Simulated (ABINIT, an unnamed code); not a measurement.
# Excitons of NiO2 (P-3m1): kernels and approximations, part 3 of 3

Wanted: excitons and ε₂ of NiO2 (P-3m1), with cost.

ABINIT 10.8.3.22 (patched build) and the unnamed code; LDA and many-body steps on it, plane waves. Known limits of the many-body steps: not at the basis limit; no spin polarisation; d states lean on the start; coarse k mesh; bindings not settled in the k mesh.

So far. Step 13 (Empty states on the mesh, 6×6×4 mesh, 30 bands): On this mesh the gap is 0.752 eV.

## 14. Denser, shifted k mesh (6×6×4)

This step: Bethe-Salpeter equation on LDA with a scissors shift, plane waves, norm-conserving pseudopotentials.

run.abi

```
acell 3*1.0 Angstrom
rprim 
  2.798781865034 -0.000000000008 0.000000000000
  -1.399390932510 2.423816194775 0.000000000000
  0.000000000000 0.000000000000 4.618273000000
ntypat 2
znucl 28 8
natom 3
typat 1 2 2
xred 
  0.000000000000 0.000000000000 0.500000000000
  0.666666666667 0.333333333333 0.706039000000
  0.333333333333 0.666666666667 0.293961000000
pp_dirpath "pseudos"
pseudos "Ni.upf, O.upf"
ecut 45
ngkpt 6 6 4
nshiftk 1
shiftk 0.11 0.21 0.31
kptopt 3
chksymbreak 0
istwfk *1
occopt 1
irdwfk 1
optdriver 99
bs_calctype 1
mbpt_sciss 1.000 eV
bs_loband 8
nband 17
bs_exchange_term 1
bs_coulomb_term 21
bs_coupling 0
bs_algorithm 2
bs_freq_mesh 0 8 0.05 eV
zcut 0.15 eV
ecuteps 3
ecutwfn 22.5
inclvkb 2
mdf_epsinf 8.58
irdden 1
bs_haydock_niter 300
bs_haydock_tol -0.02 0
indata_prefix "in"
outdata_prefix "out"
tmpdata_prefix "tmp"
```

Run with:

```console
$ abinit run.abi > log
```

Numbers of over 12 decimals in the logs are rounded to 6 here.

Log:

```text
.Version 10.8.3.22 of ABINIT. v10.8.2 released Aug 2026.

 Symmetries : space group P-3 m 1 (#164); Bravais hP (primitive hexag.)
[... echo of the input left out ...]
== DATASET  1 ==================================================================
-   mpi_nproc: 1, omp_nthreads: -1 (-1 if OMP is not activated)

--- !DatasetInfo
iteration_state: {dtset: 1, }
dimensions: {natom: 3, nkpt: 144, mband: 17, nsppol: 1, nspinor: 1, nspden: 1, mpw: 1095, }
cutoff_energies: {ecut:  22.5, pawecutdg:  -1.0, }
[...]
0.0500  13.6325   0.0434   9.8424   0.0122  12.6402   0.0338
   0.1000  13.6536   0.0872   9.8484   0.0244  12.6568   0.0678
[...]
0.4000  14.0970   0.3883   9.9713   0.1011  12.9992   0.2900
   0.4500  14.2309   0.4512  10.0069   0.1149  13.1004   0.3326

== END DATASET(S) ==============================================================
================================================================================

 -outvars: echo values of variables after computation  --------
           etotal      0.0000000000E+00
            nband          17
             nkpt         144
          spgroup         164
 [... the other variables as echoed above ...]

 Calculation completed.
```

This step gave:

- direct gap of the transition levels: 2.092 eV
- transitions in the window: 2304
- Coulomb term of one mesh cell: 0.2885 eV

## 15. First band above the last

run.abi, as its differences from that of step 14:

```diff
@@ -16,6 +16,6 @@
 ecut 45
-ngkpt 6 6 4
+ngkpt 3 3 2
 nshiftk 1
-shiftk 0.11 0.21 0.31
-kptopt 3
+shiftk 0 0 0
+kptopt 1
 chksymbreak 0
@@ -27,17 +27,14 @@
 mbpt_sciss 1.000 eV
-bs_loband 8
+bs_loband 18
 nband 17
 bs_exchange_term 1
-bs_coulomb_term 21
+bs_coulomb_term 11
 bs_coupling 0
-bs_algorithm 2
-bs_freq_mesh 0 8 0.05 eV
+bs_algorithm 1
+bs_freq_mesh 0 6 0.05 eV
 zcut 0.15 eV
-ecuteps 3
+ecuteps 3.6
 ecutwfn 22.5
 inclvkb 2
-mdf_epsinf 8.58
-irdden 1
-bs_haydock_niter 300
-bs_haydock_tol -0.02 0
+irdscr 1
 indata_prefix "in"
```

Run with:

```console
$ abinit run.abi > log
```

Log:

```text
.Version 10.8.3.22 of ABINIT. v10.8.2 released Aug 2026.

 Symmetries : space group P-3 m 1 (#164); Bravais hP (primitive hexag.)
================================================================================
 Values of the parameters that define the memory need of the present run
     intxc =       0    ionmov =       0      iscf =       7    lmnmax =       6
     lnmax =       6     mgfft =      40  mpssoang =       3    mqgrid =    3001
     natom =       3  nloc_mem =       1    nspden =       1   nspinor =       1
    nsppol =       1      nsym =      12    n1xccc =    2501    ntypat =       2
    occopt =       1   xclevel =       1
-    mband =          17        mffmem =           1         mkmem =           6
       mpw =        1099          nfft =       23040          nkpt =           6
================================================================================
  Rough estimation (10% accuracy) of disk space for files :
================================================================================

--------------------------------------------------------------------------------
------------- Echo of variables that govern the present computation ------------
--------------------------------------------------------------------------------
 -outvars: echo values of preprocessed input variables --------
            acell      1.8897261259E+00  1.8897261259E+00  1.8897261259E+00 Bohr

     bs_algorithm           1
     bs_freq_mesh      0.00000000E+00  2.20495933E-01  1.83746611E-03 Hartree
        bs_loband          18
      chksymbreak           0
             ecut      2.25000000E+01 Hartree
          ecuteps      3.60000000E+00 Hartree
          ecutwfn      2.25000000E+01 Hartree
-          fftalg         112
           irdscr           1
[...]
6)     3.33333333E-01  3.33333333E-01  5.00000000E-01       0.11111

 Together with 12 symmetry operations and time-reversal symmetry
 yields    18 points in the full Brillouin Zone.

 vcoul_init : cutoff-mode = AUXILIARY_FUNCTION
 q-points for optical limit:   1
     1)      0.000010    0.000020    0.000030
 setmesh: FFT mesh size selected  =    15x   15x   25
          total number of points  =         5625

 ==== Fundamental parameters for the solution of the Bethe-Salpeter equation: ====
 Algorithm: Direct diagonalization.
 Dimension of the v, W matrices,  npweps  = 67
 Cutoff for the wavefunctions,    npwwfn  = 1099
 Number of k-points in the IBZ,   nkibz   = 6
 Highest empty band included,     nband   = 17
 === Spin UP ===
 Number of resonant transitions          0
 Lowest occupied state                   18
 Highest occupied state                  15
 Lowest unoccupied state                 16
 Highest unoccupied state                17
 Minimum frequency [eV]           Emin    =   0.00
 Maximum frequency [eV]           Emax    =   6.00
 Frequency step [eV]              dE      =   0.05
 Lorentzian broadening [eV]       eta     =   0.15
 RPA L0 with KS energies and KS wavefunctions
 Scissors operator energy [eV] =          1.00
 Local fields effects (v term) included
 Excitonic effects (W term) included
 Full W_GG' included
 W is read from an external SCR file
 Resonant-only calculation (Hermitian case)

 Calculating epsilon_Macro(q-->0,w), along the following directions:
 q = (  0.728985  0.000000  0.000000) [r.l.u.]
 q = (  0.000000  0.728985  0.000000) [r.l.u.]
 q = (  0.000000  0.000000  1.388988) [r.l.u.]
 q = (  0.841760 -0.420880  0.000000) [r.l.u.]
 q = ( -0.000000  0.728985  0.000000) [r.l.u.]
 q = (  0.000000  0.000000  1.388988) [r.l.u.]
 Number of electrons calculated from density =   29.9188; Expected =   30.0000
 average of density, n =  0.141514
 r_s =    1.1904
 omega_plasma =   36.2874 [eV]

. Writing resonant excitonic Hamiltonian on file out_BSR; file size=   0.00 [Gb].

--- !ERROR
message: |
    Wrong number of transitions: my_hsize= 0

--- from the log ---
Wrong number of transitions: my_hsize= 0
```

The run stopped with an error.

The program's words: Wrong number of transitions: my_hsize= 0

The fault put into this input: a window without a filled band.

## 16. The runs together

```tsv
run	mesh	transitions	broadening (eV)	direct gap (eV)	lowest state (eV)	binding (eV)	mesh cell's term (eV)	tallest peak (eV)	height
excitons	3×3×2	288	0.15	2.661	1.599	1.062	0.523	2.95	16.8
triplet (no exchange term)	3×3×2	216	0.15	2.661	1.591	1.071	0.523	-	-
beyond Tamm-Dancoff	3×3×2	216	0.15	2.661	1.600	1.061	0.523	3.00	16.8
RPA with local fields (no direct term)	3×3×2	288	0.15	2.661	-	-	-	3.65	12.4
model screening	3×3×2	288	0.15	2.661	-	-	0.577	2.25	25.5
denser, shifted k mesh (6×6×4)	6×6×4	2304	0.15	2.092	-	-	0.289	2.05	41.3
denser, shifted k mesh (6×6×4)	6×6×4	2304	0.15	2.092	-	-	0.289	2.05	41.3
```

## 17. Summary of results

- excitons: lowest state 1.599 eV
- triplet (no exchange term): lowest state 1.591 eV
- beyond Tamm-Dancoff: lowest state 1.600 eV
- RPA with local fields (no direct term): tallest peak 3.6 eV
- model screening: tallest peak 2.2 eV
- denser, shifted k mesh (6×6×4): tallest peak 2.0 eV
- denser, shifted k mesh (6×6×4): tallest peak 2.0 eV

**Reading.** On the 3×3×2 mesh the lowest exciton lies at 1.599 eV, 1.062 eV below the direct gap; one cell of the mesh carries a screened Coulomb term of 0.52 eV by a cubic estimate, rough for this lattice, so this binding is not shown settled. That state is dark or weak; the first strong one lies at 1.959 eV. Bindings below are those of the lowest state. Triplet (no exchange term), against «excitons (3×3×2)»: the lowest state moves by −0.009 eV (keys changed: bs_loband, bs_exchange_term and bs_freq_mesh). Triplets are dark. Beyond Tamm-Dancoff, against «excitons (3×3×2)»: the lowest state stays within 0.01 eV (keys changed: bs_loband, bs_coupling and bs_freq_mesh). RPA with local fields (no direct term), against «excitons (3×3×2)»: the tallest peak goes from 2.95 eV to 3.65 eV (keys changed: bs_coulomb_term, bs_algorithm, bs_haydock_niter and bs_haydock_tol). Model screening, against «excitons (3×3×2)»: the tallest peak goes from 2.95 eV to 2.25 eV (keys changed: bs_coulomb_term, bs_algorithm, irdscr, mdf_epsinf, irdden, bs_haydock_niter and bs_haydock_tol). Denser, shifted k mesh (6×6×4), against «model screening (3×3×2)»: the tallest peak goes from 2.25 eV to 2.05 eV (keys changed: ngkpt, shiftk, kptopt, bs_freq_mesh and ecuteps). Denser, shifted k mesh (6×6×4), against «denser, shifted k mesh (6×6×4)»: the tallest peak stays. For «beyond Tamm-Dancoff» the program prints the energy to 0.01 eV alone, so further digits and smaller shifts mean nothing. A rigid shift treats all transitions alike. In the G0W0 table the openings from the upper filled bands to the empty bands at the same k run from +0.86 to +1.11 eV (median +0.94), where the shift is +1.00 eV, so peaks stand off by such differences. Lines within a few meV of each other can be one level split by numerical noise, or distinct levels. Screening is static and electronic alone, and only transitions inside the band window count. The 3×3×2 mesh is coarse for this cell, which bears on the long-range parts of exchange and screening. The runs have no spin polarisation. For a closed low-spin shell that is the natural state; where a d or f shell is open it is a constraint, and the gap is then not the crystal's own. With d states at the gap, one-shot GW leans hard on its start.

[Paths, hosts, dates, memory and timing lines, banners, echoed tables and standing remarks are left out of the program output.]

[Logs are printed without paths, hosts, clocks, repeated set-up lines and the standing remarks that a program may print on its own settings, such as how far it seeks lower states.]

[Runs of the session that timed out or met a known fault of the program may be left out.]

[Hosts, paths, dates, database ids (printed as entryN), source tags and the programs' standing remarks are cut or masked in the printed files.]

[G0W0 gaps are taken among the corrected bands and points alone; a level outside them can change the order at an edge.]

[Where the unnamed code stands beside ABINIT at settings called matched, ABINIT's density can come from a denser mesh and the files from another edition; pairs whose starting gaps differed by over 0.03 eV were left out, so agreement reads better than it is.]
